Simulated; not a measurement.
**Optical response of a layer of CdI2 (model structure)**

Aim: how much light one layer of CdI2 (model structure) absorbs, and at which energies. The structure is a model built here, which may or may not match a known phase.

Program: an electronic-structure code. Level of theory: DFT, PBE, plane-wave PAW, default files, scalar-relativistic, independent-particle optical response without local fields. Results are calculated unless marked as measured.

Report form: the programs' logs are mostly left out.

## Step 1: Set-up

The cell holds 3 atoms: 2 I and 1 Cd. Its edges and angles: a = 4.302 Å, b = 4.302 Å, c = 30.578 Å, α = 90.0°, β = 90.0°, γ = 60.0°. All Br replaced by I in a single layer of CdBr2. Vacuum lies along c. The height across the vacuum is the one that the program set for its solve, not the one typed.

## Step 2: Relaxation

Spectra hang on bond lengths, so the cell is first brought to its minimum.

This step: DFT, PBE, plane-wave PAW, default files, scalar-relativistic, relaxation.

input.yaml

```yaml
crystal:
  lattice:
    - [4.30179688, 0.0, 0.0]
    - [2.15089844, 3.72546537, 0.0]
    - [0.0, 0.0, 19.11166667]
  atoms:
    - { symbol: I, position: [0.0, 0.0, 0.58865788] }
    - { symbol: I, position: [0.33333333, 0.33333333, 0.41134212] }
    - { symbol: Cd, position: [0.66666667, 0.66666667, 0.5] }
  periodic: [true, true, false]
kpoints:
  mp_grid: { grid: [7, 7, 1] }
scf:
  occupations: { method: fermi_dirac, width: 0.05 }
hamiltonian:
  xc: pbe
  pseudopotentials: { kind: paw }
output:
  forces: true
  stress: true
relax:
  f_tol: 0.02
  max_steps: 50
  cell: {}
```

Launch:

```
> dft run input.yaml --threads 4 --pin off --max-ram 8192MiB --backend cpu --events-out ev --progress --plain --runs-dir out
```

Elapsed: 11 s, on 4 threads of Intel Xeon 6975P-C (Granite Rapids), shared host; peak memory 0.9 GiB.

With the open boundary the program solves in a cell lengthened to 30.6 Å along the normal; volumes below are of that cell.

Step by step:

```
step  energy less that of the first step (eV)  largest force component (eV/Å)  volume (Å³)
   1                                   0.0000                          0.1705       490.04
   2                                  -0.0043                          0.0986       491.07
   3                                  -0.0069                          0.0051       492.84
   4                                  -0.0071                          0.0047       494.39
   5                                  -0.0071                          0.0027       495.97
  6*                                  -0.0073                          0.0026       495.97
```

Relaxation steps marked * repeat the geometry before them on a plane-wave basis chosen anew for their cell, so energy and pressure can jump there.

Forces are held to the 12 operations that the run works with; a distortion that breaks them can't arise in this run.

```
cell as run  before  after  change
      a (Å)   4.302  4.328  +0.6 %
      b (Å)   4.302  4.328  +0.6 %
```

The atoms that moved most (Å, along periodic axes as changes of fractional coordinates times the final cell, across vacuum about the mean position):

```
atom     dx     dy      dz  length
  I1  0.000  0.000   0.024   0.024
  I2  0.000  0.000  -0.024   0.024
```

Final coordinates:

```xyz
3
Lattice="4.3277 0.0000 0.0000 2.1639 3.7479 0.0000 0.0000 0.0000 30.5776" Properties=species:S:1:pos:R:3
I     0.0000    0.0000   11.2746
I     2.1639    1.2493    7.8370
Cd    4.3277    2.4986    9.5558
```

The relaxation ends with a largest force component of 0.0026 eV/Å.

## Step 3: Ground state and bands

First the ground state: is it a metal or has it a gap?

This step: DFT, PBE, plane-wave PAW, default files, scalar-relativistic, ground state.

The cell differs from the one that the last finished run ended in (c 30.578 → 18.440 Å).

input.yaml

```yaml
crystal:
  lattice:
    - [4.327745604, 0.0, 0.0]
    - [2.163872802, 3.7479376342, 0.0]
    - [0.0, 0.0, 18.44]
  atoms:
    - { symbol: I, position: [0.0, 0.0, 0.593210603] }
    - { symbol: I, position: [0.3333333333, 0.3333333333, 0.406789397] }
    - { symbol: Cd, position: [0.6666666667, 0.6666666667, 0.5] }
kpoints:
  mp_grid: { grid: [7, 7, 1] }
  band_path:
    path:
      - [0.0, 0.0, 0.0]
      - [0.0, -0.5, 0.0]
      - [0.33333333, -0.33333333, 0.0]
      - [0.0, 0.0, 0.0]
    npoints: 20
scf:
  occupations: { method: fermi_dirac, width: 0.05 }
  n_extra_bands: 7
hamiltonian:
  xc: pbe
  pseudopotentials: { kind: paw }
output:
  forces: true
  stress: true
  populations: true
  write_bands: true
```

Run time: 2.7 s. Hardware: 4 threads; peak memory 0.77 GiB.

Read-outs, printed or worked out from the files:

* free energy: -23282.0394 eV
* Fermi energy: -0.6460 eV
* gap by band count: 2.569 eV
* electrons: 54
* symmetry operations: 12
* gap on the k-mesh: 2.569 eV
* gap on the path: 2.489 eV
* least direct gap on the path: 2.661 eV

There is a gap, 2.49 eV on the path, so no carriers' term is needed.

The electronic bands at the labelled points (eV, zero at the Fermi level; v1 is the highest filled band, c1 the lowest empty one):

```
  point     v4     v3     v2     v1    c1    c2    c3    c4
      Γ  -1.55  -1.55  -1.30  -1.30  1.50  3.24  4.72  4.78
halfway  -2.35  -2.12  -1.79  -1.35  1.89  3.90  4.97  5.17
      M  -2.63  -2.53  -1.67  -1.46  1.20  3.88  5.13  5.16
halfway  -3.01  -2.71  -1.78  -1.65  1.60  4.58  5.09  5.44
      K  -3.42  -3.11  -1.78  -1.78  1.81  4.93  4.93  6.29
halfway  -2.83  -2.06  -1.78  -1.58  2.00  4.55  4.58  5.17
      Γ  -1.55  -1.55  -1.30  -1.30  1.50  3.24  4.72  4.78
```

## Step 4: Spectrum

With the density converged, the vertical transitions are summed over the zone.

This step: DFT, PBE, plane-wave PAW, default files, scalar-relativistic, independent-particle optical response without local fields.

input.yaml, the sections that differ from step 3:

```yaml
kpoints:
  mp_grid: { grid: [7, 7, 1] }
scf:
  occupations: { method: fixed }
output:
  optics:
    e_range: [0, 12]
    de: 0.05
    sigma: 0.15
    nscf_kmesh: { grid: [12, 12, 1] }
    bands: { spectra_wanted_up_to: 12 }
# crystal, hamiltonian: as in step 3
```

It took 16 s on 4 threads; peak memory 1.3 GiB.

This step gave:

* static polarisability along x: 2.683 Å
* onset (0.5 % absorbance, or the direct gap if higher): 2.877 eV
* strongest absorbance peak: 5.353 eV
* peak absorbance: 19.59 %
* least direct gap on the mesh: 2.661 eV
* bands summed: 67
* spectra valid up to: 17.01 eV
* program's estimate of the k-sum error in Im epsilon: 0.11 %
* electrons in the f-sum: 19.95

The absorbance of the free sheet, E ∥ x or y has structure finer than the step of the table below, so its rows give means over 0.5 eV, whole bins alone (the curve runs from 0 to 12 eV). Peaks (eV: height): 3.95: 15.0, 5.35: 19.6, 6.65: 16.2, 7.25: 13.5, 8.20: 13.8.

The absorbance of the free sheet, E ∥ x or y by photon energy; means over each step:

```
photon energy (eV)  absorbance of the free sheet, E ∥ x or y (%)
               2.0                                             0
               2.5                                        0.0177
               3.0                                          1.64
               3.5                                          5.44
               4.0                                          12.2
               4.5                                          7.03
               5.0                                          10.7
               5.5                                          14.9
               6.0                                          8.32
               6.5                                          13.9
               7.0                                          12.0
               7.5                                          11.5
               8.0                                          11.5
               8.5                                          10.5
               9.0                                          8.35
               9.5                                          6.56
              10.0                                          6.26
              10.5                                          6.34
              11.0                                          5.11
              11.5                                          4.33
```

The Im polarisability per area, E ∥ x or y has structure finer than the step of the table below, so its rows give means over 0.5 eV, whole bins alone (the curve runs from 0 to 12 eV). Peaks (eV: height): 3.95: 7.10, 5.35: 7.26, 6.65: 4.60.

The Im polarisability per area, E ∥ x or y by photon energy; means over each step:

```
photon energy (eV)  Im polarisability per area, E ∥ x or y (Å)
               2.0                                           0
               2.5                                      0.0103
               3.0                                       0.853
               3.5                                        2.58
               4.0                                        5.54
               4.5                                        2.65
               5.0                                        3.82
               5.5                                        5.17
               6.0                                        2.38
               6.5                                        3.94
               7.0                                        3.08
               7.5                                        2.75
               8.0                                        2.56
               8.5                                        2.18
               9.0                                        1.60
               9.5                                        1.16
              10.0                                        1.05
              10.5                                        1.02
              11.0                                       0.771
              11.5                                       0.620
```

Re polarisability per area, E ∥ x or y against photon energy:

photon energy (eV), Re polarisability per area, E ∥ x or y (Å) and a bar from the least value:
```
      0.0       2.68 ##################
      0.5       2.71 ##################
      1.0       2.79 ###################
      1.5       2.95 ###################
      2.0       3.23 ####################
      2.5       3.77 #######################
      3.0       5.24 #############################
      3.5       5.49 ##############################
      4.0       1.75 ##############
      4.5       2.09 ################
      5.0       3.47 #####################
      5.5      -1.61 
      6.0       0.15 #######
      6.5       1.03 ###########
      7.0      -0.37 #####
      7.5      -1.21 ##
      8.0      -0.47 #####
      8.5      -1.38 #
      9.0      -1.48 #
      9.5      -1.19 ##
     10.0      -1.09 ##
     10.5      -0.98 ###
     11.0      -0.91 ###
     11.5      -0.82 ###
     12.0      -0.64 ####
```

## Step 5: Static response with local fields

Perturbation theory gives the static response with local fields and the functional's kernel, and it needs no empty bands.

This step: DFT, PBE, plane-wave PAW, default files, scalar-relativistic, static field response by perturbation theory with local fields.

input.yaml, the sections that differ from step 4:

```yaml
crystal:
  lattice:
    - [4.327745604, 0.0, 0.0]
    - [2.163872802, 3.7479376342, 0.0]
    - [0.0, 0.0, 18.44]
  atoms:
    - { symbol: I, position: [0.0, 0.0, 0.593210603] }
    - { symbol: I, position: [0.3333333333, 0.3333333333, 0.406789397] }
    - { symbol: Cd, position: [0.6666666667, 0.6666666667, 0.5] }
  periodic: [true, true, false]
dielectric: {}
# kpoints, scf, hamiltonian: as in step 4
# output: removed
```

It took 42 s on 4 threads; peak memory 1.9 GiB; 2.6 min of CPU time.

Numbers from this step:

* static polarisability along x: 2.422 Å

Polarisability per area with local fields (Å):

```
2.42 0.00 0.00
0.00 2.42 0.00
0.00 0.00 0.43
```

Diagonal elements. Born, by row:

```
atom  Z*xx (e)  Z*yy (e)  Z*zz (e)
  I1    -1.494    -1.494    -0.191
  I2    -1.494    -1.494    -0.191
 Cd3     2.988     2.988     0.382
```

The principal values of the polarisability per area with local fields are 0.43, 2.42 and 2.42 Å.

## Step 6: What came out

| Quantity | Value |
| --- | --- |
| gap on the path | 2.49 eV |
| least direct gap on the path | 2.66 eV |
| static polarisability along x | 2.68 Å |
| onset (0.5 % absorbance, or the direct gap if higher) | 2.88 eV |
| strongest absorbance peak | 5.35 eV |
| peak absorbance | 19.6 % |
| static polarisability along x (static response with local fields) | 2.42 Å |

What this shows: At this level (PBE, independent particles) the CdI2 sheet has a static in-plane polarisability of 2.68 Å (2.42 Å with local fields) and absorbs 0.0 % of green light at normal incidence. The gap is indirect (2.49 eV), so absorption without phonons can begin only at the direct gap of 2.66 eV. In the base run the highest peak of the absorbance is 19.6 % of normally incident light, at 5.35 eV (E ∥ x, up to 12 eV). With local fields and the functional's kernel the static response is 2.42 against 2.68 for independent particles (-10 %). In the base spectrum excitons and phonon-assisted transitions are missing, and so are local fields; PBE gaps are as a rule too small, which pulls the onset down and the polarisability up. In the base run ε includes the program's bounded estimate of what the bands above those summed add. Spin-orbit coupling is left out although heavy atoms are present. In the base run the cell is 18.4 Å high, and the in-plane polarisability is (ε − 1) times that height over 4π; a run in another cell uses its own height.

[Logs are printed without paths, hosts, clocks, repeated set-up lines and the standing remarks that a program may print on its own settings, such as how far it seeks lower states.]

[Hosts, paths, dates, database ids (printed as entryN), source tags and the programs' standing remarks are cut or masked in the printed files.]
